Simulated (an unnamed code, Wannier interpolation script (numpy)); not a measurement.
# Strain and the Hall conductivities of Tl

Aim: follow the Hall conductivities of Tl as the cell is strained.

Calculated with the unnamed code; LDA, plane waves, spinors with spin–orbit coupling; Wannier interpolation.

This is a report of a sequence of runs, with most program output left out.

## 1. The starting structure

The structure is hexagonal, space group P6_3/mmc (No. 194). The conventional cell has a = 3.456 Å, b = 3.456 Å, c = 5.525 Å, α = 90.00°, β = 90.00°, γ = 120.00°. Nearest to Tl lie 12 Tl at 3.41 to 3.46 Å.

Coordinates:

```cif
data_structure
_symmetry_space_group_name_H-M 'P 1'
_symmetry_Int_Tables_number 1
_cell_length_a 3.4560
_cell_length_b 3.4560
_cell_length_c 5.5250
_cell_angle_alpha 90.000
_cell_angle_beta 90.000
_cell_angle_gamma 120.000
_cell_volume 57.15
loop_
_atom_site_label
_atom_site_type_symbol
_atom_site_fract_x
_atom_site_fract_y
_atom_site_fract_z
_atom_site_occupancy
Tl1 Tl 0.33333 0.66667 0.25000 1
Tl2 Tl 0.66667 0.33333 0.75000 1
```

The cell is taken from the Crystallography Open Database. 

## 2. The state with spin–orbit coupling, the unnamed code

A spin Hall current needs spin–orbit coupling here, so the states are spinors from the start. The run fixes the density and the energy scale for the windows of the Wannier step. A path through the zone is solved too, as a test for the model.

input.yaml

```yaml
crystal:
  lattice:
    - [3.456, 0.0, 0.0]
    - [-1.728, 2.9929837955, 0.0]
    - [0.0, 0.0, 5.525]
  atoms:
    - { symbol: Tl, position: [0.3333333333, 0.6666666667, 0.25] }
    - { symbol: Tl, position: [0.6666666667, 0.3333333333, 0.75] }
kpoints:
  mp_grid: { grid: [7, 7, 4] }
  band_path:
    path:
      - [0.0, 0.0, 0.0]
      - [0.5, 0.0, 0.0]
      - [0.3333333333, 0.3333333333, 0.0]
      - [0.0, 0.0, 0.0]
      - [0.0, 0.0, 0.5]
      - [0.5, 0.0, 0.5]
    npoints: 15
scf:
  occupations: { method: fermi_dirac, width: 0.05 }
  n_extra_bands: 12
  max_iter: 120
  lower_state_search: "off"
hamiltonian:
  xc: lda
magnetization:
  noncollinear: true
  spin_orbit: true
output:
  write_bands: true
  eigenvalues: true
checkpoint:
  write: ck
```

Command:

```bash
$ dft run input.yaml --threads 4 --pin off --max-ram 9216MiB --backend cpu --events-out ev --progress --plain --runs-dir out
```

The job ended after 7.5 s (4 threads of Arm Neoverse V1, shared host; peak memory 0.47 GiB).

Read from the output:

```
Fermi energy : 9.863 eV
```

The run, held to time reversal, converged; its Fermi energy lies at 9.86 eV on this program's zero.

## 3. Wannier functions

The dense sums are done on a tight-binding model made from this coarse mesh. The frozen window covers the Fermi energy, where the model has to be best; the outer window reaches high to give the trial orbitals states to project on.

Trial orbitals: Tl 6s, Tl 6p and Tl 5d (36 spinor functions). The windows are counted from the Fermi energy of the run before: outer to 16.3 eV above it, frozen to 3.0 eV.

input.yaml, the sections that differ from step 2:

```yaml
kpoints:
  mp_grid: { grid: [7, 7, 4] }
checkpoint:
  read: ck
output:
  wannier:
    kmesh: [5, 5, 3]
    projections:
      - { species: Tl, l: s, shell: 6 }
      - { species: Tl, l: p, shell: 6 }
      - { species: Tl, l: d, shell: 5 }
    seedname: w
    disentanglement: { window: [-3.66, 26.14], frozen_window: [-3.66, 12.86] }
# crystal, scf, hamiltonian, magnetization: as in step 2
```

It took 9.3 s on 4 threads; peak memory 0.54 GiB.

The run wrote the overlaps, projections and energies for the next step.

## 4. Interpolation on dense meshes

Now the model is summed over the zone. Several meshes show the convergence; the finer ones use the symmetry of the state to skip equivalent points.

A script picks the subspace from the projections, lowers the spread by a short descent, and takes spin and orbital operators from the orthonormalised projections. Pairs of states closer than 0.02 eV are damped in the spin and orbital sums (the key broadening serves the optics alone). Meshes are rounded to multiples of the Wannier mesh, and the results are averaged over the point group, which imposes its zeros and equalities. The tops of the windows are set anew from the energies on the Wannier mesh. 

berry.in

```
seed = w
model = projections
fermi_energy = 9.86265
temperature = 100
threads = 4
electrons = 26
meshes = 25 25 15  55 55 33  80 80 48
reduce_mesh = true
outer_window = -3.66 25.58
frozen_window = -3.66 12.86
subspace_iterations = 15
spread_steps = 150
start = atomic
broadening = 0.2
bands_file = bands.tsv
path = 0 0 0  0.5 0 0  0.33333333 0.33333333 0  0 0 0  0 0 0.5  0.5 0 0.5
check_window = 1.5
```

Command:

```bash
$ python berry.py berry.in
```

It took 51 s on 4 threads; peak memory 0.42 GiB.

The model misses the run's bands near the Fermi energy by more than 50 meV r.m.s. or 400 meV, so its sums are not taken as properties.

Numbers from this step:

```
least singular value of the projections            : 0.3141
miss along the path near the Fermi energy, r.m.s.  : 0.09436 eV
miss along the path near the Fermi energy, largest : 0.2168 eV
```

## 5. SCF on spinors, the unnamed code

The cell is changed (volume strain -0.030, counted from the unstrained cell), and the chain is run anew.

The cell differs from the one that the last finished run ended in (a 3.456 → 3.421 Å, b 3.456 → 3.421 Å, c 5.525 → 5.469 Å).

input.yaml, the sections that differ from step 3:

```yaml
crystal:
  lattice:
    - [3.42108852, 0.0, 0.0]
    - [-1.71054426, 2.96274957, 0.0]
    - [0.0, 0.0, 5.4691881]
  atoms:
    - { symbol: Tl, position: [0.3333333333, 0.6666666667, 0.25] }
    - { symbol: Tl, position: [0.6666666667, 0.3333333333, 0.75] }
kpoints:
  mp_grid: { grid: [7, 7, 4] }
  band_path:
    path:
      - [0.0, 0.0, 0.0]
      - [0.4999999998, 3.0e-10, 0.0]
      - [0.3333333332, 0.3333333337, 0.0]
      - [0.0, 0.0, 0.0]
      - [0.0, 0.0, 0.5]
      - [0.4999999998, 3.0e-10, 0.5]
    npoints: 15
output:
  write_bands: true
  eigenvalues: true
checkpoint:
  write: ck
# scf, hamiltonian, magnetization: as in step 3
```

Command:

```bash
$ dft run input.yaml --threads 4 --pin off --max-ram 9216MiB --backend cpu --events-out ev --progress --plain --runs-dir out
```

Elapsed: 6.5 s, on 4 threads; peak memory 0.47 GiB; 24 s of CPU time.

This step gave:

```yaml
fermi_energy: 10.32 eV
```

The run, held to time reversal, converged; its Fermi energy lies at 10.32 eV on this program's zero.

## 6. The Wannier set

The Wannier step is made anew for this run.

Trial orbitals: Tl 6s, Tl 6p and Tl 5d (36 spinor functions). The windows are counted from the Fermi energy of the run before: outer to 16.5 eV above it, frozen to 3.0 eV.

input.yaml, the sections that differ from step 5:

```yaml
kpoints:
  mp_grid: { grid: [7, 7, 4] }
checkpoint:
  read: ck
output:
  wannier:
    kmesh: [5, 5, 3]
    projections:
      - { species: Tl, l: s, shell: 6 }
      - { species: Tl, l: p, shell: 6 }
      - { species: Tl, l: d, shell: 5 }
    seedname: w
    disentanglement: { window: [-3.26, 26.82], frozen_window: [-3.26, 13.32] }
# crystal, scf, hamiltonian, magnetization: as in step 5
```

Wall time 8.9 s (4 threads); peak memory 0.54 GiB; 30 s of CPU time.

The run wrote the overlaps, projections and energies for the next step.

## 7. Sums over the zone

The script again builds its own model from the overlaps and sums it.

berry.in

```
seed = w
model = projections
fermi_energy = 10.32129
temperature = 100
threads = 4
electrons = 26
meshes = 25 25 15  55 55 33  80 80 48
reduce_mesh = true
outer_window = -3.26 26.24
frozen_window = -3.26 13.32
subspace_iterations = 15
spread_steps = 150
start = atomic
broadening = 0.1
bands_file = bands.tsv
path = 0 0 0  0.5 3e-10 0  0.33333333 0.33333333 0  0 0 0  0 0 0.5  0.5 3e-10 0.5
check_window = 1.5
```

Command:

```bash
$ python berry.py berry.in
```

It took 51 s on 4 threads; peak memory 0.4 GiB; 2.4 min of CPU time.

The model misses the run's bands near the Fermi energy by more than 50 meV r.m.s. or 400 meV, so its sums are not taken as properties.

This step gave:

| Quantity | Value |
| --- | --- |
| least singular value of the projections | 0.2999 |
| miss along the path near the Fermi energy, r.m.s. | 0.09460 eV |
| miss along the path near the Fermi energy, largest | 0.2212 eV |

## 8. Self-consistent run, the unnamed code

The cell is changed (volume strain +0.030, counted from the unstrained cell), and the chain is run anew.

The cell differs from the one that the last finished run ended in (a 3.421 → 3.490 Å, b 3.421 → 3.490 Å, c 5.469 → 5.580 Å).

input.yaml, the sections that differ from step 6:

```yaml
crystal:
  lattice:
    - [3.49022005, 0.0, 0.0]
    - [-1.74511002, 3.02261923, 0.0]
    - [0.0, 0.0, 5.57970653]
  atoms:
    - { symbol: Tl, position: [0.3333333333, 0.6666666667, 0.25] }
    - { symbol: Tl, position: [0.6666666667, 0.3333333333, 0.75] }
kpoints:
  mp_grid: { grid: [7, 7, 4] }
  band_path:
    path:
      - [0.0, 0.0, 0.0]
      - [0.5000000001, 9.0e-10, 0.0]
      - [0.3333333334, 0.3333333342, 0.0]
      - [0.0, 0.0, 0.0]
      - [0.0, 0.0, 0.5]
      - [0.5000000001, 9.0e-10, 0.5]
    npoints: 15
output:
  write_bands: true
  eigenvalues: true
checkpoint:
  write: ck
# scf, hamiltonian, magnetization: as in step 6
```

Command:

```bash
$ dft run input.yaml --threads 4 --pin off --max-ram 9216MiB --backend cpu --events-out ev --progress --plain --runs-dir out
```

It took 7.2 s on 4 threads; peak memory 0.48 GiB; 27 s of CPU time.

Numbers from this step:

```
Fermi energy : 9.433 eV
```

The run, held to time reversal, converged; its Fermi energy lies at 9.43 eV on this program's zero.

## 9. The Wannier set

Trial orbitals: Tl 6s, Tl 6p and Tl 5d (36 spinor functions). The windows are counted from the Fermi energy of the run before: outer to 16.1 eV above it, frozen to 3.0 eV.

input.yaml, the sections that differ from step 8:

```yaml
kpoints:
  mp_grid: { grid: [7, 7, 4] }
checkpoint:
  read: ck
output:
  wannier:
    kmesh: [5, 5, 3]
    projections:
      - { species: Tl, l: s, shell: 6 }
      - { species: Tl, l: p, shell: 6 }
      - { species: Tl, l: d, shell: 5 }
    seedname: w
    disentanglement: { window: [-4.05, 25.49], frozen_window: [-4.05, 12.43] }
# crystal, scf, hamiltonian, magnetization: as in step 8
```

The job ended after 9.7 s (4 threads; peak memory 0.55 GiB; 33 s of CPU time).

The run wrote the overlaps, projections and energies for the next step.

## 10. Berry-phase sums

berry.in

```
seed = w
model = projections
fermi_energy = 9.43330
temperature = 100
threads = 4
electrons = 26
meshes = 25 25 15  55 55 33  80 80 48
reduce_mesh = true
outer_window = -4.05 24.97
frozen_window = -4.05 12.43
subspace_iterations = 15
spread_steps = 150
start = atomic
broadening = 0.2
bands_file = bands.tsv
path = 0 0 0  0.5 9e-10 0  0.33333333 0.33333333 0  0 0 0  0 0 0.5  0.5 9e-10 0.5
check_window = 1.5
```

Command:

```bash
$ python berry.py berry.in
```

The job ended after 52 s (4 threads; peak memory 0.4 GiB).

The model misses the run's bands near the Fermi energy by more than 50 meV r.m.s. or 400 meV, so its sums are not taken as properties.

Numbers from this step:

```
least singular value of the projections            : 0.3276
miss along the path near the Fermi energy, r.m.s.  : 0.09508 eV
miss along the path near the Fermi energy, largest : 0.2172 eV
```

## 11. What came out

```json
{"comparison": "none obtained"}
```

**Reading.** Fewer than two runs gave values that stand (unstrained: the model missed its limits, volume strain -0.030: the model missed its limits and volume strain +0.030: the model missed its limits), so the series gives no comparison.

[Logs and program files are shortened in this print: banners, set-up blocks, solver, clock and traceback lines can be left out without a mark of their own.]

[Logs are printed without paths, hosts, clocks, repeated set-up lines and the standing remarks that a program may print on its own settings, such as how far it seeks lower states.]

[Hosts, paths, dates, database ids (printed as entryN), source tags and the programs' standing remarks are cut or masked in the printed files.]

[Where a cell is said to come from a database of computed structures, the database is the Materials Project.]

[Lattice constants of own cells that a recipe calls measured were typed without a cited source.]
